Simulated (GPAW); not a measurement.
# AgCl (P2_1/m): the Cl K absorption edge, part 3 of 3

What does one-electron theory with a core hole give for the Cl K edge of AgCl (P2_1/m)?

GPAW 26.7.0; X-ray absorption from dipole matrix elements to empty bands, plane-wave PAW LDA.

So far. Step 5 (Spectrum with FCH, Cl atom 3): The hole costs E(hole) − E(ground) = 2820.38 eV, and the lowest empty level of the hole cell on the spectrum's mesh lies at 3.74 eV, which puts the zero at 2824.12 eV. One term is added: -17.80 eV, since the hole is spin-paired here and a spin-polarised one costs that much less in the free atom (computed apart). The photon energy is then 2806.32 eV.

### 8. Spectrum with FCH, Cl atom 3

This attempt departs from the first core-hole run: cutoff (eV) to 160.

Contents of xas.py:

```python
import numpy as np
from ase import Atoms
from ase.parallel import parprint, paropen
from gpaw import GPAW, PW, FermiDirac, Mixer, MixerDif, setup_paths
from gpaw.test import gen
setup_paths.insert(0, '.')
gen('Cl', name='fch1s', xcname='LDA', corehole=(1, 0, 1), write_xml=True)
from gpaw.mpi import world
world.barrier()

atoms = Atoms('Ag4Cl4',
    cell=[[-3.926879, 4.003047, 0],
     [-3.926879, -4.003047, 0],
     [3.377724, 0, 5.572425]],
    scaled_positions=[[0.357969, 0.607969, 0.781919],
     [0.857969, 0.107969, 0.781919],
     [0.142031, 0.892031, 0.218081],
     [0.642031, 0.392031, 0.218081],
     [0.347547, 0.097547, 0.737436],
     [0.847547, 0.597547, 0.737436],
     [0.152453, 0.402453, 0.262564],
     [0.652453, 0.902453, 0.262564]],
    pbc=True)
atoms.calc = calc = GPAW(legacy_gpaw=True, mode=PW(160, force_complex_dtype=True), xc='LDA', setups={4: 'fch1s'},
    kpts={'size': (4, 4, 3), 'gamma': True}, occupations=FermiDirac(0.02),
    charge=0, mixer=Mixer(0.1, 5, 50), maxiter=150,
    convergence={'density': 0.0001, 'eigenstates': 1e-6}, txt='scf.txt')
energy = atoms.get_potential_energy() + calc.get_reference_energy()
ef = calc.get_fermi_level()
out = dict(energy=energy, fermi=ef, forces=atoms.get_forces().tolist())
parprint(f'all-electron energy {energy:.4f} eV, Fermi level {ef:.4f} eV')
ev = np.array([[calc.get_eigenvalues(k, s) for k in range(len(calc.get_ibz_k_points()))] for s in range(calc.get_number_of_spins())])
out['homo'], out['lumo'], out['counts'] = ev[ev < ef].max(), ev[ev > ef].min(), sorted(set((ev < ef).sum((0, 2)).tolist()))
out['filled'] = (ev[:, 0] < ef).sum(1).tolist()

from ase.units import Ha
from gpaw.xas import dipole_matrix_elements
nb = int(calc.get_number_of_electrons() / 2) + 107
top, nb = nb, nb + 8 + nb // 12
nscf = calc.fixed_density(kpts={'size': (3, 3, 3), 'gamma': True}, nbands=nb,
    convergence={'bands': top, 'eigenstates': 5e-3}, maxiter=60, txt='nscf.txt')
cell = atoms.cell.array
ops = [cell.T @ U.T @ np.linalg.inv(cell.T) for U in nscf.wfs.kd.symmetry.op_scc]
filled = [48]  # bands filled in the ground state, by spin
E = np.arange(-6, 34, 0.1)
fwhm = np.interp(E, [4, 25], [0.9, 3.5])
Y, X, zero, highest = 0, 0, 1e9, 1e9
for spin in range(nscf.get_number_of_spins()):
    wfs = nscf.wfs
    mine = wfs.bd.get_slice()  # this rank's bands
    A = dipole_matrix_elements(wfs.setups[4])
    eps = np.zeros((wfs.kd.nibzkpts, nb))
    d = np.zeros((3, A.shape[1], wfs.kd.nibzkpts, nb), complex)
    for kpt in wfs.kpt_u:
        if kpt.s == spin and 4 in kpt.P_ani:
            eps[kpt.k, mine] = kpt.eps_n * Ha
            d[:, :, kpt.k, mine] = (kpt.weight * wfs.nspins / 2) ** 0.5 * np.inner(A, kpt.P_ani[4])
    world.sum(eps)
    world.sum(d)
    T = np.einsum('amkn,bmkn->abkn', d, d.conj()).real
    T = sum(np.einsum('ai,ijkn,bj->abkn', R, T, R) for R in ops) / len(ops)
    empty = np.ones_like(eps, bool) & (np.arange(nb) >= filled[spin])
    zero, highest = min(zero, eps[empty].min()), min(highest, eps[:, top - 1].min())
    lines = [(eps, T, empty)] if spin == 0 else lines + [(eps, T, empty)]
for eps, T, empty in lines:
    f = np.einsum('aakn->akn', T).reshape(3, -1)
    x = eps.ravel() - zero
    w = np.interp(x, E, fwhm) / 2.35482
    g = np.exp(-0.5 * ((E[:, None] - x) / w) ** 2) / (w * (2 * np.pi) ** 0.5)
    Y = Y + (f * empty.ravel()) @ g.T
    X = X + (f * ~empty.ravel()) @ g.T
out.update(E=E.round(2).tolist(), xas=Y.tolist(), xes=X.tolist(), zero=zero, valid=highest - zero, nk=len(eps), nb=nb)
for i in range(0, len(E), 10):
    parprint(f'{E[i]:7.2f}', *(f'{v:10.3e}' for v in Y[:, i]))
import json
with paropen('out.json', 'w') as f:
    json.dump(out, f)
```

Started as:

```bash
$ OMP_NUM_THREADS=1 mpirun -n 4 gpaw python xas.py
```

Numbers of over 12 decimals in the logs are rounded to 6 here.

The program printed:

```text
Input parameters:
  convergence: {density: 0.0001,
                eigenstates: 1e-06}
  kpts: {gamma: True,
         size: (4, 4, 3)}
  maxiter: 150
  mixer: {backend: pulay,
          beta: 0.1,
          method: separate,
          nmaxold: 5,
          weight: 50}
  mode: {ecut: 160.0,
         force_complex_dtype: True,
         name: pw}
  occupations: {fixmagmom: False,
                name: fermi-dirac,
[...]
*p    :     0.179039
*d    :     0.000000
--------------------------------

Diagonalizing with gridspacing h=0.050

state   all-electron     PAW
-------------------------------
3s:      -1.303438    -1.304343
3p:      -0.820961    -0.822054
*d:                   -0.151956
*f:                   -0.015229
-------------------------------
all-electron energy -625118.7609 eV, Fermi level 3.5804 eV
[...]
32.00  1.166e-06  1.247e-06  1.319e-06
  33.00  1.165e-06  1.161e-06  1.359e-06
[key lines of the parts left out:]
Converged after 12 iterations.
Dipole moment: (0.809831, 0.099643, 0.515601) |e|*Ang
Free energy:    -20.182327
Fermi level: 3.58038
```

It took 16 s on 4 MPI ranks of Intel Xeon Platinum 8375C at 2.90GHz (Ice Lake), shared host; peak memory 0.22 GiB.

The run finished. A setting was moved off its sound value on purpose, so it serves as a test and not as the result.

The fault put into the input: the cutoff is far too low.

This run also has another mesh (3×3×3 against 5×5×4), so the 11 % r.m.s. difference can't be laid on the changed setting alone. The highest intensity below 16 eV goes from 6.8 eV (2.46) to 6.8 eV (2.64).

| E (eV) | first run | this run |
| --- | --- | --- |
| -2.0 | 0.00 | 0.00 |
| -0.5 | 0.00 | 0.00 |
| 1.0 | 0.11 | 0.12 |
| 2.5 | 1.26 | 0.99 |
| 4.0 | 0.87 | 0.98 |
| 5.5 | 1.34 | 1.07 |
| 7.0 | 2.41 | 2.59 |
| 8.5 | 0.91 | 1.07 |
| 10.0 | 0.52 | 0.53 |
| 11.5 | 0.45 | 0.50 |
| 13.0 | 0.48 | 0.41 |
| 14.5 | 0.88 | 0.70 |
| 16.0 | 1.29 | 1.15 |
| 17.5 | 1.40 | 1.46 |
| 19.0 | 1.22 | 1.32 |
| 20.5 | 1.21 | 1.21 |
| 22.0 | 1.20 | 1.24 |
| 23.5 | 1.20 | 1.14 |
| 25.0 | 1.37 | 1.19 |
| 26.5 | 1.58 | 1.42 |
| 28.0 | 1.52 | 1.44 |
| 29.5 | 1.25 | 1.22 |
| 31.0 | 1.07 | 1.07 |

### 9. With and without the hole

Both curves are counted from their own zero, so only the shift of weight within the empty states shows.

| E (eV) | no hole | FCH |
| --- | --- | --- |
| -2.0 | 0.00 | 0.00 |
| -1.0 | 0.00 | 0.00 |
| 0.0 | 0.01 | 0.01 |
| 1.0 | 0.17 | 0.11 |
| 2.0 | 0.67 | 0.79 |
| 3.0 | 1.96 | 1.47 |
| 4.0 | 1.24 | 0.87 |
| 5.0 | 0.82 | 0.90 |
| 6.0 | 1.46 | 1.88 |
| 7.0 | 2.28 | 2.41 |
| 8.0 | 1.96 | 1.33 |
| 9.0 | 1.06 | 0.68 |
| 10.0 | 0.69 | 0.52 |
| 11.0 | 0.61 | 0.49 |
| 12.0 | 0.48 | 0.42 |
| 13.0 | 0.43 | 0.48 |
| 14.0 | 0.54 | 0.72 |
| 15.0 | 0.75 | 1.04 |
| 16.0 | 0.99 | 1.29 |
| 17.0 | 1.16 | 1.41 |
| 18.0 | 1.14 | 1.35 |
| 19.0 | 1.02 | 1.22 |
| 20.0 | 0.98 | 1.19 |
| 21.0 | 1.01 | 1.22 |
| 22.0 | 1.00 | 1.20 |
| 23.0 | 0.97 | 1.18 |
| 24.0 | 0.97 | 1.23 |
| 25.0 | 1.06 | 1.37 |
| 26.0 | 1.23 | 1.53 |
| 27.0 | 1.38 | 1.60 |
| 28.0 | 1.39 | 1.52 |
| 29.0 | 1.28 | 1.34 |
| 30.0 | 1.14 | 1.17 |
| 31.0 | 1.03 | 1.07 |
| 32.0 | 0.96 | 1.04 |

With each curve scaled to its own mean, the area from −2 to 6 eV with the hole is 5.0 against 5.6, and the centre of weight from −1 to 20 eV moves by +0.7 eV (first and strongest maxima below 20 eV: 3.1 eV (1.97), 7.3 eV (2.39) and 17.4 eV (1.18) without the hole, 3.0 eV (1.47), 6.8 eV (2.46) and 17.1 eV (1.41) with it): the weight at the onset falls, probably as the absorber's own filled states drop away from the neighbours' empty ones and mix less with them.

### 10. Summary of results

- absorber and edge: Cl K, atom 3 of the ground-state input (counted from 1)
- surroundings: 3 Ag at 2.77 Å, 2 Ag at 2.86 Å and 1 Ag at 2.90 Å (distorted octahedral, site symmetry m)
- highest intensity below 16 eV: 6.8 eV above the zero, height 2.46
- photon energy of the zero, with the added terms: 2806.3 eV (raw 2824.1 eV; LDA puts this hole about 10 eV below PBE, itself good to a few eV)

In words: The Cl K edge of atom 3, with 3 Ag at 2.77 Å, 2 Ag at 2.86 Å and 1 Ag at 2.90 Å (distorted octahedral, site symmetry m), has its highest intensity of the first 16 eV at 6.8 eV above the zero, near 2813 eV in photon energy (LDA puts this hole about 10 eV below PBE, itself good to a few eV), 2.5 times the mean level of the first 20 eV (Gaussian full width 0.9 eV up to 4 eV, rising linearly to 3.5 eV at 25 eV). With each curve scaled to its own mean, the area from −2 to 6 eV with the hole is 5.0 against 5.6, and the centre of weight from −1 to 20 eV moves by +0.7 eV (first and strongest maxima below 20 eV: 3.1 eV (1.97), 7.3 eV (2.39) and 17.4 eV (1.18) without the hole, 3.0 eV (1.47), 6.8 eV (2.46) and 17.1 eV (1.41) with it): the weight at the onset falls, probably as the absorber's own filled states drop away from the neighbours' empty ones and mix less with them. Changing the core hole from full to half alters the shape by 13 % r.m.s., a modest effect on the whole. At the Cl K edge of atom 3 polarisation matters most near 6.6 eV, where the curves differ by 0.9 on this scale. The holes are only 5.6 Å apart, so the shape is probably not converged with cell size; no larger cell was run here. The mesh is coarse (0.28 Å⁻¹ between points), so small maxima may be mesh ripples. The structure is a computed Materials Project entry and may be a hypothetical form.

[Banner, clock and machine lines of the logs are left out without a mark of their own.]

[Logs are printed without paths, hosts, clocks, repeated set-up lines and the standing remarks that a program may print on its own settings, such as how far it seeks lower states.]

[Hosts, paths, dates, database ids (printed as entryN), source tags and the programs' standing remarks are cut or masked in the printed files.]

[Lists of maxima count a maximum above −3 eV only where it reaches 4 % of the highest in the window and stands out from its surroundings by 2 % of it (1.5 % where it reaches 55 %); shoulders and weaker maxima are passed over, and of the rest the first, up to two pre-edge ones and the few strongest are named.]
